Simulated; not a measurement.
## How the smearing shapes the phonons of NiTe2 (P-3m1)

Aim: see how the phonons of NiTe2 (P-3m1) along the first symmetry line respond to the electronic smearing. The first relaxation steps of the session are not shown, so no cell shown is the starting entry, unless a step says so.

Method: DFT PBEsol, scalar-relativistic, plane waves, PAW; PAW set soft_1.

Report form: the programs' logs are mostly left out.

### Step 1. The cell after earlier relaxation steps

The structure is trigonal, space group P-3m1 (No. 164). Conventional cell: a = 3.837 Å, b = 3.837 Å, c = 5.132 Å, α = 90.00°, β = 90.00°, γ = 120.00°. Nearest to Ni lie 6 Te at 2.56 Å. Nearest to Te lie 3 Ni at 2.56 Å. Farther neighbours and most contacts between anions are not listed.

### Step 2. Relaxing tightly for phonons

Residual forces and stress shift phonon frequencies, so the cell is relaxed again, with tight thresholds and the mesh and smearing of this input. Earlier relaxation steps are not shown.

Contents of input.yaml:

```yaml
crystal:
  lattice:
    - [3.8367922834, 0.0, 0.0]
    - [-1.9183961417, 3.3227595865, 0.0]
    - [0.0, 0.0, 5.132054165]
  atoms:
    - { symbol: Ni, position: [0.0, 0.0, 0.0] }
    - { symbol: Te, position: [0.3333333333, 0.6666666667, 0.2515129365] }
    - { symbol: Te, position: [0.6666666667, 0.3333333333, 0.7484870635] }
kpoints:
  mp_grid: { grid: [9, 9, 6] }
hamiltonian:
  xc: pbesol
  pseudopotentials: { kind: paw, paw: { folder: soft_1 }, xc_functional: pbe }
scf:
  occupations: { method: methfessel_paxton, width: 0.2 }
output:
  forces: true
  stress: true
  eigenvalues: true
relax:
  adjacent_minimum: "off"
  f_tol: 0.001
  max_steps: 60
  cell: { stress_tol: 0.01 }
```

Started as:

```bash
dft run input.yaml --threads 4 --pin off --max-ram 12288MiB --backend cpu --events-out ev --progress --plain --runs-dir out
```

Run time: 8.1 s. Hardware: 4 threads of Intel Xeon Platinum 8488C (Sapphire Rapids), shared host; peak memory 0.53 GiB; 29 s of CPU time.

This run has no spin polarisation, although Ni can carry a moment.

Little changed from the start: no atom moved by 0.005 Å and no cell edge by 0.1 %.

This step gave:

```yaml
pressure: 3.50e-4 GPa
volume_per_atom: 21.81 Å³/atom
metallic_on_mesh: yes
gap_on_the_k_mesh: 0 eV
```

The largest force is now 4.4e-5 eV/Å and the largest stress component 0.0015 GPa, small enough for phonons.

### Step 3. Wavevectors along a line: Fermi–Dirac smearing of 0.1 eV

The smearing blurs the Fermi surface that screens the phonons; a Fermi–Dirac width is an electronic temperature.

Contents of input.yaml:

```yaml
crystal:
  lattice:
    - [3.835883275, 0.0, 0.0]
    - [-1.9179416375, 3.3219723621, 0.0]
    - [0.0, 0.0, 5.1338068861]
  atoms:
    - { symbol: Ni, position: [0.0, 0.0, 0.0] }
    - { symbol: Te, position: [0.3333333333, 0.6666666667, 0.2514370176] }
    - { symbol: Te, position: [0.6666666667, 0.3333333333, 0.7485629824] }
kpoints:
  mp_grid: { grid: [12, 12, 9] }
hamiltonian:
  xc: pbesol
  pseudopotentials: { kind: paw, paw: { folder: soft_1 }, xc_functional: pbe }
scf:
  occupations: { method: fermi_dirac, width: 0.1 }
output:
  eigenvalues: true
phonons:
  method: dfpt
  qpoints:
    - [0, 0, 0]
    - [0.083333333, 0.0, 0.0]
    - [0.166666667, 0.0, 0.0]
    - [0.25, 0.0, 0.0]
    - [0.333333333, 0.0, 0.0]
    - [0.416666667, 0.0, 0.0]
    - [0.5, 0.0, 0.0]
```

Wall time 14 min (4 threads); peak memory 5.9 GiB; 55 min of CPU time.

Each wavevector solved by linear response. The frequency by |q| along the line; 7 of 9 lines:

| \|q\| along the line (Å⁻¹) | mode 1 (cm⁻¹) | mode 2 (cm⁻¹) | mode 3 (cm⁻¹) | mode 4 (cm⁻¹) | mode 5 (cm⁻¹) | mode 6 (cm⁻¹) | mode 7 (cm⁻¹) |
| --- | --- | --- | --- | --- | --- | --- | --- |
| 0.000 | 0 | 0 | 0 | 88.1 | 88.1 | 146 | 208 |
| 0.158 | 15.4 | 19.6 | 34.9 | 88.0 | 91.4 | 145 | 207 |
| 0.315 | 31.8 | 38.0 | 67.0 | 91.6 | 106 | 142 | 203 |
| 0.473 | 48.3 | 54.8 | 91.3 | 97.5 | 117 | 139 | 201 |
| 0.630 | 64.0 | 69.2 | 102 | 102 | 122 | 138 | 200 |
| 0.788 | 78.5 | 80.0 | 99.9 | 102 | 121 | 139 | 199 |
| 0.946 | 84.3 | 88.8 | 93.1 | 101 | 118 | 141 | 199 |

### Step 4. Wavevectors along a line: Fermi–Dirac smearing of 0.25 eV

Each wavevector is solved by itself, so no interpolation smooths a dip of the branch.

input.yaml, as its differences from that of step 3:

```diff
@@ -15,3 +15,3 @@
 scf:
-  occupations: { method: fermi_dirac, width: 0.1 }
+  occupations: { method: fermi_dirac, width: 0.25 }
 output:
```

Wider smearing eases the sum over k-points of a metal but moves the result away from its zero-temperature value.

Elapsed: 17 min, on 4 threads; peak memory 6.2 GiB; 66 min of CPU time.

Each wavevector solved by linear response. Table of frequency by |q| along the line; 7 of 9 lines:

| \|q\| along the line (Å⁻¹) | mode 1 (cm⁻¹) | mode 2 (cm⁻¹) | mode 3 (cm⁻¹) | mode 4 (cm⁻¹) | mode 5 (cm⁻¹) | mode 6 (cm⁻¹) | mode 7 (cm⁻¹) |
| --- | --- | --- | --- | --- | --- | --- | --- |
| 0.000 | 0 | 0 | 0 | 89.6 | 89.6 | 146 | 204 |
| 0.158 | 15.3 | 19.4 | 34.4 | 90.5 | 93.9 | 144 | 203 |
| 0.315 | 31.4 | 37.5 | 65.8 | 93.3 | 106 | 141 | 199 |
| 0.473 | 47.8 | 53.8 | 89.9 | 97.3 | 116 | 138 | 197 |
| 0.630 | 63.4 | 67.8 | 100 | 101 | 119 | 136 | 195 |
| 0.788 | 77.7 | 78.5 | 99.2 | 99.8 | 118 | 138 | 195 |
| 0.946 | 83.2 | 88.7 | 91.7 | 98.4 | 116 | 140 | 195 |

Against step 3 (now smearing width 0.25 eV), the free energy moves by -46.5 meV an atom.

### Step 5. Phonons along a line: Fermi–Dirac smearing of 0.04 eV

input.yaml, as its differences from that of step 4:

```diff
@@ -15,3 +15,3 @@
 scf:
-  occupations: { method: fermi_dirac, width: 0.25 }
+  occupations: { method: fermi_dirac, width: 0.04 }
 output:
```

Narrower smearing comes nearer the zero-temperature value but asks more of the mesh.

The job ended after 14 min (4 threads; peak memory 5.9 GiB).

Each wavevector solved by linear response. Table of frequency by |q| along the line; 7 of 9 lines:

| \|q\| along the line (Å⁻¹) | mode 1 (cm⁻¹) | mode 2 (cm⁻¹) | mode 3 (cm⁻¹) | mode 4 (cm⁻¹) | mode 5 (cm⁻¹) | mode 6 (cm⁻¹) | mode 7 (cm⁻¹) |
| --- | --- | --- | --- | --- | --- | --- | --- |
| 0.000 | 0 | 0 | 0 | 89.3 | 89.3 | 147 | 208 |
| 0.158 | 15.4 | 19.4 | 34.7 | 86.0 | 89.3 | 144 | 206 |
| 0.315 | 31.7 | 38.0 | 67.1 | 90.7 | 106 | 143 | 203 |
| 0.473 | 48.3 | 54.8 | 91.6 | 97.5 | 117 | 140 | 202 |
| 0.630 | 64.0 | 69.5 | 102 | 103 | 122 | 138 | 200 |
| 0.788 | 78.6 | 80.3 | 101 | 103 | 121 | 139 | 199 |
| 0.946 | 84.3 | 88.8 | 93.8 | 101 | 118 | 141 | 199 |

Against step 3 (now smearing width 0.04 eV), the free energy moves by +7.4 meV an atom.

### Step 6. Smearing and the soft branch

Lowest frequency against |q| along the line:

| \|q\| along the line (Å⁻¹) | fermi dirac 0.1 eV, k 12x12x9 (cm⁻¹) | fermi dirac 0.25 eV, k 12x12x9 (cm⁻¹) | fermi dirac 0.04 eV, k 12x12x9 (cm⁻¹) |
| --- | --- | --- | --- |
| 0.000 | 0 | 0 | 0 |
| 0.158 | 15.4 | 15.3 | 15.4 |
| 0.315 | 31.8 | 31.4 | 31.7 |
| 0.473 | 48.3 | 47.8 | 48.3 |
| 0.630 | 64.0 | 63.4 | 64.0 |
| 0.788 | 78.5 | 77.7 | 78.6 |
| 0.946 | 84.3 | 83.2 | 84.3 |

### Step 7. What came out

- phonon run of the rows without a label of their own: PBEsol, k 12×12×9
- lowest branch at the last solved point, Fermi–Dirac 0.1 eV: 84.3 cm⁻¹ at |q| = 0.946 Å⁻¹
- lowest branch at the last solved point, Fermi–Dirac 0.25 eV: 83.2 cm⁻¹ at |q| = 0.946 Å⁻¹
- lowest branch at the last solved point, Fermi–Dirac 0.04 eV: 84.3 cm⁻¹ at |q| = 0.946 Å⁻¹

No branch softens by more than 4 % of the top frequency as the smearing narrows, so no anomaly that hangs on the smearing shows at these points. The line holds 7 wavevectors, so a narrow dip between them would be missed. Between Fermi–Dirac 0.25 eV and Fermi–Dirac 0.04 eV the largest change, with modes counted by rank of frequency, is in mode 7 at |q| = 0.473 Å⁻¹, from 197 to 202 cm⁻¹. Where branches cross, a count by rank can hide a softening. At the narrowest width the k mesh may not resolve the Fermi surface, so part of the change can be mesh noise. The PAW files were made for PBE; under other functionals the run regenerates their frozen core.

[Logs are printed without paths, hosts, clocks, repeated set-up lines and the standing remarks that a program may print on its own settings, such as how far it seeks lower states.]

[Hosts, paths, dates, database ids (printed as entryN), source tags and the programs' standing remarks are cut or masked in the printed files.]
